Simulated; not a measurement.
# Thermal amplitudes and Debye–Waller factors of Hg and Sc in ScHg at 100 K from their self force constants

I have a full phonon calculation of the thermal displacements in ScHg and want to know whether its numbers make sense. They matter for diffraction: thermal motion weakens the reflections, and a wrong amplitude is easily mistaken for a wrong occupation of a site. The quickest independent route uses one number per atom, the self force constant $\Phi$. This is the restoring force per unit displacement when that atom alone is moved.

The crystal has the cubic CsCl structure. Each atom sits at the centre of a cube of the other kind, so its mean-square displacement is the same in every direction and one Cartesian component is enough.

| quantity | symbol | value | unit | origin |
| --- | --- | --- | --- | --- |
| temperature | $T$ | 100 | K | chosen condition |
| sin θ/λ of a reflection | $\sin\theta/\lambda$ | 0.4 | 1/Å | chosen condition |
| shortest interatomic distance | $d$ | 3.003 | Å | computed [1] |
| highest frequency of the computed spectrum | $\tilde\nu_{\max}$ | 217.7 | cm⁻¹ | computed [1] |
| geometric mean frequency of the spectrum | $\tilde\nu_{\log}$ | 94.10 | cm⁻¹ | computed [1] |
| mass of Hg | $M_{\rm Hg}$ | 200.59 | u | tabulated atomic mass (natural abundance) |
| self force constant of Hg, a third of the trace | $\Phi_{\rm Hg}$ | 3.223 | eV/Å² | computed [1] |
| mass of Sc | $M_{\rm Sc}$ | 44.956 | u | tabulated atomic mass (natural abundance) |
| self force constant of Sc, a third of the trace | $\Phi_{\rm Sc}$ | 5.079 | eV/Å² | computed [1] |

[1] Computed: unnamed code, DFT PBEsol, scalar-relativistic, plane waves, PAW; PAW set soft_1.

Constants: $\hbar$ = 1.0546×10⁻³⁴ J s; $k_B$ = 1.3806×10⁻²³ J/K; $u$ = 1.6605×10⁻²⁷ kg; $e$ = 1.6022×10⁻¹⁹ C.

The force constants come from this run:

The runs behind the computed values (settings):

| task | program | k mesh | q mesh or supercell | cutoff | occupations | volume an atom (Å³) | gap on the mesh (eV) |
| --- | --- | --- | --- | --- | --- | --- | --- |
| phonons by linear response | unnamed code | 12×12×12 | 4×4×4 | 420 eV | methfessel-paxton 0.2 eV | 20.837 | none |

## From one force constant to an amplitude

For a harmonic crystal, the displacement of an atom of mass $M$ along one direction is

$$\langle u^2\rangle=\frac{\hbar}{2M}\left\langle\frac{\coth(\hbar\omega/2k_BT)}{\omega}\right\rangle ,\qquad \Phi=M\langle\omega^2\rangle .$$

Both averages run over the atom's own projected spectrum, in which each mode counts by that atom's share of the motion. I know the second moment of this spectrum and must assume its shape.

**Einstein.** I first hold all neighbours fixed. The spectrum is then a single line at $\omega_E^2=\Phi/M$. This can only underestimate the amplitude, as the expansion

$$\frac{\coth(\hbar\omega/2k_BT)}{\omega}=\frac{2k_BT}{\hbar}\sum_{n=-\infty}^{\infty}\frac{1}{\omega^2+(2\pi n k_BT/\hbar)^2}$$

shows. Every term is convex in $\omega^2$, so spreading the spectrum at fixed $\langle\omega^2\rangle$ raises the average.

**Debye.** Neighbours do yield, and in long acoustic waves they move along with the atom. I therefore try a spectrum proportional to $\omega^2$ up to a cutoff $\omega_D$. Its second moment is $\tfrac35\omega_D^2$, so $\omega_D^2=\tfrac53\Phi/M$. With $k_B\Theta_D=\hbar\omega_D$ and $x=\Theta_D/T$,

$$U_D=\frac{3\hbar^2T}{Mk_B\Theta_D^2}\left[\phi(x)+\frac x4\right],\qquad \phi(x)=\frac1x\int_0^x\frac{t\,dt}{e^t-1}.$$

At high temperature the bracket tends to 1 and $U_D\to\tfrac95\,k_BT/\Phi$, against $k_BT/\Phi$ for Einstein. The mass drops out in both.

## Mercury

One eV/Å² is $e\times10^{20}$ in N/m, so $\Phi_{\rm Hg}=51.64$ N/m. The mass is $3.331\times10^{-25}$ kg.

$$\Theta_E=\frac{\hbar}{k_B}\sqrt{\frac{\Phi}{M}}=7.639\times10^{-12}\sqrt{\frac{51.64}{3.331\times10^{-25}}}=95.11\ \text{K}$$

$$U_E=\frac{\hbar^2}{2Mk_B\Theta_E}\coth\frac{\Theta_E}{2T}=\frac{(1.0546\times10^{-34})^2}{8.747\times10^{-46}}\times2.259\times10^{20}=0.00287\ \text{Å}^2$$

The factor $10^{20}$ turns m² into Å². For the Debye shape,

$$x=\sqrt{\tfrac53}\,\frac{95.11}{100}=1.228 .$$

This is small enough for the series of the bracket:

$$\phi+\frac x4=1+\frac{1.228^2}{36}-\frac{1.228^4}{3600}=1.041$$

Since $\Theta_D^2=x^2T^2$, the prefactor is $3\hbar^2/(Mk_BTx^2)$:

$$U_D=\frac{3\,(1.0546\times10^{-34})^2}{6.934\times10^{-46}}\times1.041\times10^{20}=0.00501\ \text{Å}^2$$

The bracket is only 4 % above 1, so Hg is nearly classical at 100 K.

## Scandium

Here $\Phi_{\rm Sc}=81.38$ N/m and the mass is $7.465\times10^{-26}$ kg.

$$\Theta_E=7.639\times10^{-12}\sqrt{\frac{81.38}{7.465\times10^{-26}}}=252.2\ \text{K}$$

$$U_E=\frac{(1.0546\times10^{-34})^2}{5.198\times10^{-46}}\times1.175\times10^{20}=0.00251\ \text{Å}^2$$

$$x=\sqrt{\tfrac53}\,\frac{252.2}{100}=3.256$$

At this $x$ I prefer to integrate directly. I use Simpson's rule with eight intervals of width 0.4070; the integrand tends to 1 at $t=0$.

Integrand t/(eᵗ − 1) at 9 even points from 0 to the upper limit (arithmetic):

| t | integrand | Simpson weight |
| --- | --- | --- |
| 0 | 1.000 | 1 |
| 0.4070 | 0.8103 | 4 |
| 0.8140 | 0.6476 | 2 |
| 1.221 | 0.5108 | 4 |
| 1.628 | 0.3977 | 2 |
| 2.035 | 0.3059 | 4 |
| 2.442 | 0.2327 | 2 |
| 2.849 | 0.1751 | 4 |
| 3.256 | 0.1305 | 1 |

A third of the step times the weighted sum gives $I=1.478$. Then

$$\phi+\frac x4=\frac{1.478}{3.256}+\frac{3.256}{4}=1.268$$

$$U_D=\frac{3\,(1.0546\times10^{-34})^2}{1.093\times10^{-45}}\times1.268\times10^{20}=0.00387\ \text{Å}^2$$

The heavier atom moves more, because its self force constant is the smaller one. In the classical limit the mass would not matter at all. Here the quantum correction, larger for the light Sc, narrows the difference without reversing it.

## What diffraction sees

For Hg in the Debye picture,

$$B=8\pi^2U_D=8\pi^2\times0.00501=0.396\ \text{Å}^2 .$$

$B$ is proportional to $U$, so Sc has about 0.3 Å². At $\sin\theta/\lambda=0.4$ Å⁻¹ the factor $\exp[-B(\sin\theta/\lambda)^2]$ reduces the scattering amplitude of Hg to about 0.94 and that of Sc to about 0.95 of its value at rest. If all atoms had the $B$ of Hg, the intensity would be multiplied by

$$e^{-2W}=\exp(-2\times0.396\times0.4^2)=0.881 .$$

To see how far the crystal is from melting, I compare the three-dimensional amplitude of Hg with the shortest interatomic distance:

$$\frac{\sqrt{3U_D}}{d}=\frac{\sqrt{3\times0.00501}}{3.003}=0.041$$

This is well below the rough tenth at which crystals tend to melt. The ratio does not show that every mode is harmonic, because it averages over the whole spectrum and can hide a single anharmonic branch.

| step | symbol | value | unit |
| --- | --- | --- | --- |
| Einstein temperature of Hg | $\Theta_E(Hg)$ | 95.11 | K |
| Einstein amplitude of Hg | $U_E(Hg)$ | 0.00287 | Å² |
| reduced Debye temperature of Hg | $x(Hg)$ | 1.228 | – |
| φ(x) + x/4 by its series | $\phi+x/4$ | 1.041 | – |
| Debye amplitude of Hg | $U_D(Hg)$ | 0.00501 | Å² |
| Einstein temperature of Sc | $\Theta_E(Sc)$ | 252.2 | K |
| Einstein amplitude of Sc | $U_E(Sc)$ | 0.00251 | Å² |
| reduced Debye temperature of Sc | $x(Sc)$ | 3.256 | – |
| integral of t/(eᵗ − 1) from 0 to the upper limit | $I$ | 1.478 | – |
| φ(x) + x/4 | $\phi+x/4$ | 1.268 | – |
| Debye amplitude of Sc | $U_D(Sc)$ | 0.00387 | Å² |
| B factor of Hg, Debye estimate | $B$ | 0.396 | Å² |
| damping of the intensity if all atoms had this B | $e^{-2W}$ | 0.881 | – |
| root-mean-square amplitude in three dimensions over the shortest distance | $\sqrt{3U}/d$ | 0.041 | – |

## Against the full spectrum

The reference is the sum over the full harmonic spectrum, computed with PBEsol at the static volume.

| quantity | this estimate | held against | unit | estimate less reference |
| --- | --- | --- | --- | --- |
| Einstein amplitude of Hg, against the sum over the full harmonic spectrum (a third of the trace of U) | 0.00287 | 0.00533 (a) | Å² | −0.00246 (−46 %) |
| Debye amplitude of Hg, against the same | 0.00501 | 0.00533 (a) | Å² | −3.2×10⁻⁴ (−6.0 %) |
| Einstein amplitude of Sc, against the sum over the full harmonic spectrum (a third of the trace of U) | 0.00251 | 0.00437 (a) | Å² | −0.00186 (−43 %) |
| Debye amplitude of Sc, against the same | 0.00387 | 0.00437 (a) | Å² | −5.00×10⁻⁴ (−11.4 %) |

(a) Full calculation, as in [1].

The Einstein values miss almost half the amplitude, which is the price of fixed neighbours. The Debye shape recovers most of it, with a shortfall of 6.0 % for Hg and 11.4 % for Sc.

The larger miss for Sc can be argued from the numbers above. In a long acoustic wave both atoms have the same displacement, so their shares of the mode are in the ratio of their masses. At low frequency the projected spectrum of Sc should therefore be $44.956/200.59=0.224$ times that of Hg. A Debye spectrum starts as $3\omega^2/\omega_D^3$, and my two cutoffs give a ratio of $(1.228/3.256)^3$, about 0.05. Relative to Hg, I have given Sc about four times too little low-frequency weight.

The effect is large enough. If Sc simply followed Hg through the whole Debye spectrum of Hg, that motion alone would give it 0.00501 Å², more than the reference of 0.00437 Å². The full calculation shows that Sc does take part in the acoustic branches, which end near 70 cm⁻¹, and that they supply a large part of its amplitude.

The reference is itself slightly low. At small $\omega$ the density of modes grows as $\omega^2$ and each mode contributes as $\omega^{-2}$, so the part lost between the points of a finite mesh shrinks only linearly with the mesh spacing. Completing the sum would widen both Debye shortfalls. Measured amplitudes would also contain effects outside this sum. Static disorder adds to them, and thermal expansion usually does too, by softening the lattice. Anharmonicity can act either way: quartic terms can stiffen a low mode and so reduce its amplitude. This matters for ScHg, where one transverse acoustic branch is stable but falls again towards the zone boundary, with mostly Hg moving there. I have not calculated the anharmonic part, so I cannot give its sign.

So the full calculation passes my check as a harmonic sum; whether the low branch is really harmonic remains open. As a stand-in for that sum at 100 K, I would trust the Debye estimate of $U$ to about a tenth for Hg and somewhat less well for Sc, with both values too low. The Einstein estimate serves only as a floor for the harmonic amplitude. The one-constant model would do worse in a crystal with a mode much softer than the low branch here, or with weakly bound layers, where a few low frequencies dominate $\langle u^2\rangle$ but hardly enter $\Phi$.

## The input that limits the accuracy

Once the Debye shape is accepted, the limiting input is $\Phi$. The comparison does not test it, because estimate and reference take it from the same calculation. For Hg, $U_D$ scales nearly as $\Phi^{-1}$. For Sc, where zero-point motion counts, differentiating the Debye formula at $x=3.256$ gives roughly $\Phi^{-0.8}$. If the force constants were off by 10 %, $U$ and $B$ would shift by about 10 % for Hg and 8 % for Sc. The intensity at $\sin\theta/\lambda=0.4$ Å⁻¹ would then change by only about 1 %, because the exponent is small. These figures describe the estimate. An error confined to the low transverse branch would hardly alter $\Phi$ but would shift the full sum, and a single run with one q mesh cannot reveal it.

Wall times in the study that this comes from, which may hold more runs than are used here (PBEsol, ScHg, 2 atoms, k-mesh 12×12×12, cutoff 420 eV), all on 4 threads of Arm Neoverse V2, shared host:

| run | q-mesh | runs | wall time |
| --- | --- | --- | --- |
| cell relaxation | – | 2 | 3.1 to 3.4 s each |
| DFPT phonons | 4×4×4 | 1 | 4.4 min |

[Starting structures of one or more of these runs were taken from the Crystallography Open Database.]
